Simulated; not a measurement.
**EuNiGe3: easy axis and its convergence**

Wanted: the anisotropy energy of EuNiGe3 on more than one mesh.

Method: PBEsol with U = 6 eV on Eu f; plane-wave spin-polarised DFT, collinear, default PAW files, self-consistent single point.

### Step 1. Set-up

The structure is tetragonal, space group I4mm (No. 107). The conventional cell has a = 4.332 Å, b = 4.332 Å, c = 9.813 Å, α = 90.00°, β = 90.00°, γ = 90.00°. Nearest to Eu lie 12 Ge at 3.17 to 3.30 Å and 5 Ni at 3.38 to 3.42 Å. Nearest to Ni lie 5 Ge at 2.33 to 2.37 Å and 5 Eu at 3.38 to 3.42 Å. Nearest to Ge lie 2 Ni at 2.37 Å and 6 Ge at 2.70 to 3.06 Å and 4 Eu at 3.24 to 3.30 Å. Nearest to Ge lie 1 Ni at 2.33 Å and 4 Ge at 2.70 Å and 4 Eu at 3.17 Å. Farther neighbours are not listed.

Structure file:

```cif
data_structure
_symmetry_space_group_name_H-M 'P 1'
_symmetry_Int_Tables_number 1
_cell_length_a 5.7840
_cell_length_b 5.7840
_cell_length_c 5.7840
_cell_angle_alpha 136.021
_cell_angle_beta 136.021
_cell_angle_gamma 63.949
_cell_volume 92.06
loop_
_atom_site_label
_atom_site_type_symbol
_atom_site_fract_x
_atom_site_fract_y
_atom_site_fract_z
_atom_site_occupancy
Eu1 Eu 0.00163 0.00163 0.00000 1
Ni2 Ni 0.34594 0.34594 0.00000 1
Ge3 Ge 0.24737 0.74737 0.50000 1
Ge4 Ge 0.74737 0.24737 0.50000 1
Ge5 Ge 0.58318 0.58318 0.00000 1
```

### Step 2. Self-consistent state

The anisotropy is taken about the ferromagnetic state from the start «ferro ++», the lowest with moments of 1 typed order that finished (3 did not); other orders were not tried. Wavevectors q are in fractions of the reciprocal vectors of the smallest cell of the crystal, not of the conventional one.

Input file input.yaml:

```yaml
crystal:
  lattice:
    - [-2.16576158, 2.16576158, 4.90647987]
    - [2.16576158, -2.16576158, 4.90647987]
    - [2.16576158, 2.16576158, -4.90647987]
  atoms:
    - { symbol: Eu, position: [0.00163299, 0.00163299, 0.0], spin: 7.0 }
    - { symbol: Ni, position: [0.34593768, 0.34593768, 0.0], spin: 1.0 }
    - { symbol: Ge, position: [0.24737291, 0.74737291, 0.5] }
    - { symbol: Ge, position: [0.74737291, 0.24737291, 0.5] }
    - { symbol: Ge, position: [0.58318451, 0.58318451, 0.0] }
magnetization:
  spin_polarized: true
kpoints:
  mp_grid: { grid: [12, 12, 12] }
hamiltonian:
  xc: pbesol
  hubbard: { sites: [{ species: Eu, l: f, u_eff: 6.0 }] }
scf:
  occupations: { method: fermi_dirac, width: 0.15 }
checkpoint:
  write: ground.run
  compress: false
  write_wavefunctions: false
  write_every: 100000
output:
  write_density: true
  write_potential: true
  elf: true
  volumetric_format: npy
```

Command:

```
> dft run input.yaml --threads 4 --pin off --max-ram 8192MiB --backend cpu --events-out ev --progress --plain --runs-dir out
```

Numbers of over 12 decimals in the logs are rounded to 6 here.

Output:

```text
Eu: projections on atomic orbitals take those of the free atom [Kr 4d10] 4f7 5s2 5p6 5d0 6s2, of charge +0.00 (hamiltonian.pseudopotentials.projection_atoms); the dataset's partial waves leave at most 1.0e-3 of an orbital's norm unspanned inside its sphere
Ni: projections on atomic orbitals take those of the free atom [Ne] 3s2 3p6 3d8 4s2, of charge +0.00 (hamiltonian.pseudopotentials.projection_atoms); the dataset's partial waves leave at most 1.6e-6 of an orbital's norm unspanned inside its sphere
Ge: projections on atomic orbitals take those of the free atom [Ar] 3d10 4s2 4p2, of charge +0.00 (hamiltonian.pseudopotentials.projection_atoms); the dataset's partial waves leave at most 1.2e-6 of an orbital's norm unspanned inside its sphere
band count auto-derived: 52 (N_el = 77.0; filled up to band 39; 51 by the electrons, moments and atoms)
Engine: dft, aarch64-unknown-linux-gnu
Pseudopotentials: kind: paw
Pseudopotential: Eu, paw, valence charge 17, recommended cutoff 420 eV (normal), Eu.paw
Pseudopotential: Ni, paw, valence charge 18, recommended cutoff 420 eV (normal), Ni.paw
Pseudopotential: Ge, paw, valence charge 14, recommended cutoff 420 eV (normal), Ge.paw
Functional definition: PBEsol
  exchange = pbesol_x
  correlation = pbesol_c
Crystal: 5 atoms, lattice volume = 92.056 Å³
Basis set: ecut = 420 eV, 1761 PW (Γ)
Bands: 52, of which v1, the nominal top of the filled ones, is band 39 counted from 1 (38 counted from 0)
Symmetry: 8 space group operations
Space group: I4mm (ITA 107), of the structure as read, at distance tolerance 4.5e-5 Å
Magnetic group: BNS 107.227 (UNI 887), of the structure as read, at distance tolerance 4.5e-5 Å
k-points: 163 of 1728 (time reversal used)
Non-local potential: Eu, projectors of the file, l = 0: 3, l = 1: 2, l = 2: 2, l = 3: 3
Non-local potential: Ni, projectors of the file, l = 0: 3, l = 1: 2, l = 2: 3, l = 3: 1
Non-local potential: Ge, projectors of the file, l = 0: 2, l = 1: 2, l = 2: 3, l = 3: 1
PAW form: soft (Blöchl's): semilocal exchange-correlation on the pseudo side does not see the compensation charge
PAW frozen core: Eu, regenerated for the run's functional, and the local potential with it (the file was generated under x = pbe(κ = 0.804, μ = 0.219515), c = pbe(β = 0.066725))
PAW frozen core: Ni, regenerated for the run's functional, and the local potential with it (the file was generated under x = pbe(κ = 0.804, μ = 0.219515), c = pbe(β = 0.066725))
PAW frozen core: Ge, regenerated for the run's functional, and the local potential with it (the file was generated under x = pbe(κ = 0.804, μ = 0.219515), c = pbe(β = 0.066725))
PAW one-centre angular grid: Eu, 590 points (default); XC on 64 Gauss nodes
PAW one-centre angular grid: Ni, 590 points (default); XC on 64 Gauss nodes
PAW one-centre angular grid: Ge, 590 points (default); XC on 64 Gauss nodes
Initial density: superposition of atomic densities (chi_scale 0.1, normalization cell)
Starting moments: Σ|m| = 1 μB on 1 of 5 sites
Initial wavefunctions: pseudopotential atomic-orbital guess
Functional: x = pbesol(κ = 0.804, μ = 0.123457), c = pbesol(β = 0.046)
SCF iter   1: F=—  HF=-27232.081420 eV  |F-HF|=—  |Δ(HF+E_count)|=         —  Δρ=8.93e-2 (↑3.60e-2 ↓8.93e-2)  dr2=1.03e1  dr2_m=1.73e0  M=6.920 μB ∫|m|=7.110 μB  β_m=0.30  ethr=3.10e-3  ⟨swp⟩=6.0  Hψ=57829  notcnv=0  defer=121
preconditioner: auto → Kerker (q_TF=auto, 2.648 Å⁻¹)  [metal: Δε(μ)=0.001 eV  Ē_g=18.729 eV  σ=0.150 eV  W_gap=0.00  n_scr=32 (ndim 8)  ℏωp=31.7 eV  f_vac=0.000  D(μ)=1.40/eV (n_scr^D=10)]
spin=Collinear: Kerker preconditioning applied to the charge; magnetization (m = ρ↑ − ρ↓) channel mixes plain (no charge-response kernel on spin).
[...]
spin=Collinear: Kerker preconditioning applied to the charge; magnetization (m = ρ↑ − ρ↓) channel mixes plain (no charge-response kernel on spin).
SCF iter   2: F=—  HF=-27232.541160 eV  |F-HF|=—  |Δ(HF+E_count)|=         —  Δρ=1.74e-3 (↑1.74e-3 ↓1.61e-3)  dr2=8.82e-3  dr2_m=2.86e-5  M=6.962 μB ∫|m|=7.167 μB  β_m=0.30  ethr=6.87e-8  ⟨swp⟩=3.0  Hψ=35302  notcnv=0
Mixer restart at iter 2: flushing history
SCF iter   3: F=—  HF=-27232.540942 eV  |F-HF|=—  |Δ(HF+E_count)|=   2.18e-4  Δρ=1.49e-3 (↑1.49e-3 ↓1.43e-3)  dr2=5.06e-3  dr2_m=1.21e-6  M=6.961 μB ∫|m|=7.164 μB  β_m=0.23  ethr=6.87e-8  ⟨swp⟩=3.0  Hψ=34956  notcnv=0
SCF iter   4: F=—  HF=-27232.540462 eV  |F-HF|=—  |Δ(HF+E_count)|=   4.80e-4  Δρ=1.51e-4 (↑1.51e-4 ↓9.72e-5)  dr2=1.44e-4  dr2_m=1.33e-6  M=6.961 μB ∫|m|=7.165 μB  β_m=0.34  ethr=6.87e-8  ⟨swp⟩=3.0  Hψ=32000  notcnv=0
SCF iter   5: F=—  HF=-27232.540435 eV  |F-HF|=—  |Δ(HF+E_count)|=   2.67e-5  Δρ=5.90e-5 (↑5.56e-5 ↓5.90e-5)  dr2=3.37e-5  dr2_m=8.72e-8  M=6.961 μB ∫|m|=7.165 μB  β_m=0.57  ethr=6.87e-8  ⟨swp⟩=2.0  Hψ=23007  notcnv=0
SCF iter   6: F=—  HF=-27232.540428 eV  |F-HF|=—  |Δ(HF+E_count)|=   7.51e-6  Δρ=9.09e-5 (↑9.09e-5 ↓8.12e-5)  dr2=1.97e-5  dr2_m=1.82e-7  M=6.961 μB ∫|m|=7.165 μB  β_m=0.79  ethr=4.38e-8  ⟨swp⟩=2.0  Hψ=21402  notcnv=0
SCF iter   7: F=—  HF=-27232.540427 eV  |F-HF|=—  |Δ(HF+E_count)|=   4.48e-7  Δρ=2.73e-5 (↑2.73e-5 ↓2.30e-5)  dr2=1.94e-6  dr2_m=3.97e-8  M=6.961 μB ∫|m|=7.165 μB  β_m=0.89  ethr=2.56e-8  ⟨swp⟩=2.0  Hψ=19690  notcnv=0
SCF iter   8: F=—  HF=-27232.540428 eV  |F-HF|=—  |Δ(HF+E_count)|=   2.60e-7  Δρ=3.06e-5 (↑3.06e-5 ↓2.97e-5)  dr2=2.67e-6  dr2_m=4.12e-10  M=6.960 μB ∫|m|=7.165 μB  β_m=0.89  ethr=2.52e-9  ⟨swp⟩=1.8  Hψ=19120  notcnv=0
SCF iter   9: F=—  HF=-27232.540427 eV  |F-HF|=—  |Δ(HF+E_count)|=   2.03e-7  Δρ=2.95e-6 (↑2.89e-6 ↓2.95e-6)  dr2=2.63e-8  dr2_m=2.88e-11  M=6.960 μB ∫|m|=7.164 μB  β_m=0.75  ethr=2.52e-9  ⟨swp⟩=1.8  Hψ=17656  notcnv=0
SCF iter  10: F=-27232.540427 eV  HF=-27232.540427 eV  |F-HF|=2.40e-9  |Δ(HF+E_count)|=   6.07e-9  Δρ=1.17e-6 (↑1.17e-6 ↓1.01e-6)  dr2=3.73e-9  dr2_m=9.74e-12  M=6.960 μB ∫|m|=7.164 μB  ethr=3.42e-11  ⟨swp⟩=1.9  Hψ=51395  notcnv=0
SCF 1 converged in 10 iterations: F = -27232.540427 eV  dr2 = 3.73e-9
[...]
the search or the solves at the SCF's close seem to have found levels that the self-consistency loop had missed (the run counts 1). By its estimate they hold under 1e-12 electrons; where the run keeps them, the occupations were computed again with them
SCF converged after 22 iterations (12 of them in the search for the orbital order of the open f shells)
Magnetization: 6.9605 μB (41.9802 up, 35.0198 down)
Absolute magnetization: 7.1636 μB (∫|ρ↑−ρ↓|, with the PAW one-centre terms)
Spin contamination: 0.1500 ħ² per cell (⟨S²⟩ above its minimum at these occupations)
Per-site moments (μB) at R_I (Å): [(6.875800, 1.305839), (-0.030480, 0.960339), (-0.012819, 0.978419), (-0.012819, 0.978419), (-0.010949, 0.960339)]
Free energy (F): -27232.540427 eV
Harris-Foulkes:  -27232.540427 eV  (|F-HF|=2.40e-9)
Internal energy: -27232.415026 eV  (E = F + TS)
E sigma→0 (E₀):  -27232.477726 eV
Entropy (-TS):   -0.125402 eV (-25.080 meV/atom)
Fermi energy:    13.078861 eV
--- Per-component energies (eV) ---
  E_band       = -609.778172
  E_kinetic    = 974.572960
  E_local      = -12595.220136  (includes V_loc(G=0)·N_el)
  E_nonlocal   = 2374.112186
  E_hartree    = 5427.306375
  E_xc         = -488.496157
  E_vxc        = -510.047757  (∫ρ·V_xc dr)
  E_hubbard    = 0.232222  (on-site DFT+U / exact-exchange correction)
  E_vhub       = -20.399147  (the Hubbard potential's part of the band-sum identity)
  E_paw        = -13820.190125  (= ΣΔE_a)
  E_vpaw       = -1687.408113  (= ΣTr[D̂ρ^β])
  E_aug_tail   = 0.001411  (compensation charges beyond the density's cutoff)
  E_ewald      = -9108.271691
  E_core_change = 3.537929  (= ΣΔE_core)
  E_smearing   = -0.125402  (= −TS)
  E_closure    = 0.000000  (closes the sum)
  Σ components = -27232.540427   (vs F -27232.540427, Δ=0.00e0)
--- Band table (eV; the first three rows and the last of 326) ---
  k-point 0 ↑: bands = [... 35 lower, 11.1856, 11.2877, 11.3724, 11.4216, 11.5895, 11.5895, 13.3021, 13.6199, ... 9 higher]
  k-point 1 ↑: bands = [... 35 lower, 11.1849, 11.2447, 11.3717, 11.3875, 11.6712, 11.7426, 12.7758, 12.8570, ... 9 higher]
  k-point 2 ↑: bands = [... 35 lower, 11.1806, 11.2347, 11.3596, 11.4090, 11.7117, 11.8614, 11.8962, 12.8430, ... 9 higher]
  k-point 162 ↓: bands = [... 35 lower, 14.8651, 14.8651, 15.3274, 15.8132, 16.2730, 16.2730, 16.4299, 17.3267, ... 9 higher]
Occupation matrices written to <dir>
```

The job ended after 2.4 min (4 threads of Arm Neoverse V2, shared host; peak memory 1.7 GiB).

In the SCF lines HF is the Harris–Foulkes energy and dr2 the Hartree energy of the density residual, in eV; the loop may stop once dr2 is under the threshold and the program's other checks hold. Hψ counts applications of the Hamiltonian.

Site moment by atom:

| atom | site moment (μB) |
| --- | --- |
| Eu1 | 6.88 |
| Ni2 | -0.03 |
| Ge3 | -0.01 |
| Ge4 | -0.01 |
| Ge5 | -0.01 |

### Step 3. Anisotropy on a 8×8×8 mesh

Without spin–orbit coupling the computed energy does not depend on the moments' direction. This run adds it in second variation and turns the moments along several directions.

Input file input.yaml:

```yaml
crystal:
  lattice:
    - [-2.16576158, 2.16576158, 4.90647987]
    - [2.16576158, -2.16576158, 4.90647987]
    - [2.16576158, 2.16576158, -4.90647987]
  atoms:
    - { symbol: Eu, position: [0.00163299, 0.00163299, 0.0], spin: 6.9 }
    - { symbol: Ni, position: [0.34593768, 0.34593768, 0.0] }
    - { symbol: Ge, position: [0.24737291, 0.74737291, 0.5] }
    - { symbol: Ge, position: [0.74737291, 0.24737291, 0.5] }
    - { symbol: Ge, position: [0.58318451, 0.58318451, 0.0] }
magnetization:
  spin_polarized: true
kpoints:
  mp_grid: { grid: [12, 12, 12] }
hamiltonian:
  xc: pbesol
  hubbard: { sites: [{ species: Eu, l: f, u_eff: 6.0 }] }
scf:
  occupations: { method: fermi_dirac, width: 0.15 }
  lower_state_search: "off"
output:
  eigenstates:
    nscf_kmesh: { grid: [8, 8, 8] }
    top_band: c117
    magnetocrystalline_anisotropy: {}
checkpoint:
  read: ground.run
```

Output:

```text
Warning: checkpoint.read: spin seed differs: saved …, current …; the loaded state replaces the seed-built initial guess (but the starting_ns of a DFT+U solve that opens without the state's occupation matrices), so the run may converge into the producing seed's basin, or, where the symmetry group that follows from this deck's starting moments and starting_ns does not hold the saved magnetisation, lose that magnetisation at its first build. Where atoms have moved since the state was saved, this difference can also decide whether moments are moved with them. A self-consistent run of this deck without the state starts from its starting moments and, under a DFT+U term, its starting_ns
[...]
Crystal: 5 atoms, lattice volume = 92.056 Å³
Basis set: ecut = 420 eV, 1761 PW (Γ)
Bands: 52, of which v1, the nominal top of the filled ones, is band 39 counted from 1 (38 counted from 0)
Symmetry: 8 space group operations
[...]
k-points: 163 of 1728 (time reversal used)
[...]
Stability of the state it starts from, as read at its close in the collinear treatment: not read negative (Ritz values of 1 − χ₀K, real part plus size of imaginary part, from 1.0 to 1.1, by its mixing steps under the symmetry group of the SCF that read it); its run was given moments
[...]
SCF iter   1: F=—  HF=-27232.540444 eV  |F-HF|=—  |Δ(HF+E_count)|=         —  Δρ=1.46e-6 (↑1.26e-6 ↓1.46e-6)  dr2=4.69e-9  dr2_m=2.38e-11  M=6.960 μB ∫|m|=7.164 μB  β_m=0.30  ethr=1.32e-7  ⟨swp⟩=3.5  Hψ=110737  notcnv=0
eigensolver tolerance schedule: the retry pair's looser diagonalisation over-reported the residual by 21736.81 of it (diagonalisation noise at 13.01 of the residual, at the tolerance the schedule requests for it); recorded, not acted on — ethr = c·dr2/N_el stays at c = 1.0e-1
[...]
SCF iter   2: F=—  HF=-27232.540427 eV  |F-HF|=—  |Δ(HF+E_count)|=   1.68e-5  Δρ=1.12e-6 (↑1.05e-6 ↓1.12e-6)  dr2=3.26e-9  dr2_m=3.06e-11  M=6.960 μB ∫|m|=7.164 μB  β_m=0.26  ethr=6.09e-12  ⟨swp⟩=8.4  Hψ=73795  notcnv=0
SCF iter   3: F=-27232.540427 eV  HF=-27232.540427 eV  |F-HF|=3.38e-10  |Δ(HF+E_count)|=  3.31e-10  Δρ=6.57e-7 (↑6.57e-7 ↓4.73e-7)  dr2=1.06e-9  dr2_m=2.07e-11  M=6.960 μB ∫|m|=7.164 μB  ethr=4.23e-12  ⟨swp⟩=1.3  Hψ=39305  notcnv=0
SCF 1 converged in 3 iterations: F = -27232.540427 eV  dr2 = 1.06e-9
[...]
NSCF: frozen V_eff on 59 k-points
Magnetocrystalline anisotropy: 0 of 59 k-points coupled
Magnetocrystalline anisotropy: 43 of 59 k-points coupled
Magnetocrystalline anisotropy: 59 of 59 k-points coupled
WARN: output.eigenstates.magnetocrystalline_anisotropy: its error can be most of it. The directions' energies differ by 9.25e-6 eV, and taking the induced magnetisation to first order in the spin–orbit coupling leaves an estimated error of 1.04e-4 eV. Compare self-consistent runs with magnetization.spin_orbit
SCF converged after 3 iterations
Magnetization: 6.9605 μB (41.9802 up, 35.0198 down)
Absolute magnetization: 7.1636 μB (∫|ρ↑−ρ↓|, with the PAW one-centre terms)
[...]
Per-site moments (μB) at R_I (Å): [(6.875802, 1.305839), (-0.030480, 0.960339), (-0.012819, 0.978419), (-0.012819, 0.978419), (-0.010949, 0.960339)]
Free energy (F): -27232.540427 eV
[...]
Internal energy: -27232.415026 eV  (E = F + TS)
E sigma→0 (E₀):  -27232.477726 eV
Entropy (-TS):   -0.125402 eV (-25.080 meV/atom)
Fermi energy:    13.078861 eV
[...]
--- Band table (eV; the first three rows and the last of 326) ---
  k-point 0 ↑: bands = [... 35 lower, 11.1856, 11.2877, 11.3724, 11.4216, 11.5895, 11.5895, 13.3021, 13.6199, ... 9 higher]
  k-point 1 ↑: bands = [... 35 lower, 11.1849, 11.2447, 11.3717, 11.3875, 11.6712, 11.7426, 12.7758, 12.8570, ... 9 higher]
  k-point 2 ↑: bands = [... 35 lower, 11.1806, 11.2347, 11.3596, 11.4090, 11.7117, 11.8614, 11.8962, 12.8430, ... 9 higher]
  k-point 162 ↓: bands = [... 35 lower, 14.8651, 14.8651, 15.3274, 15.8132, 16.2730, 16.2730, 16.4299, 17.3267, ... 9 higher]
Occupation matrices written to <dir>
```

Elapsed: 2.6 min, on 4 threads; peak memory 1.7 GiB.

Read from the output:

| Quantity | Value |
| --- | --- |
| free energy | -27232.5404 eV |
| magnetization | 6.960 μB |
| symmetry operations | 8 |
| final state | ferromagnetic |
| electrons in the Hubbard shells | 6.955 electrons |
| kernel scale | 1.004 |
| Goldstone residual | 0.006241 |
| uniaxial constants K1, K2 | -0.01230, 0.008643 meV |
| K1, K2 by tetrahedra | 0.04469, 0.01619 meV |

[end of part 1 of 2]

[Logs and program files are shortened in this print: banners, set-up blocks, solver, clock and traceback lines can be left out without a mark of their own.]

[Logs are printed without paths, hosts, clocks, repeated set-up lines and the standing remarks that a program may print on its own settings, such as how far it seeks lower states.]

[Hosts, paths, dates, database ids (printed as entryN), source tags and the programs' standing remarks are cut or masked in the printed files.]

[Where a cell is said to come from a database of computed structures, the database is the Materials Project.]
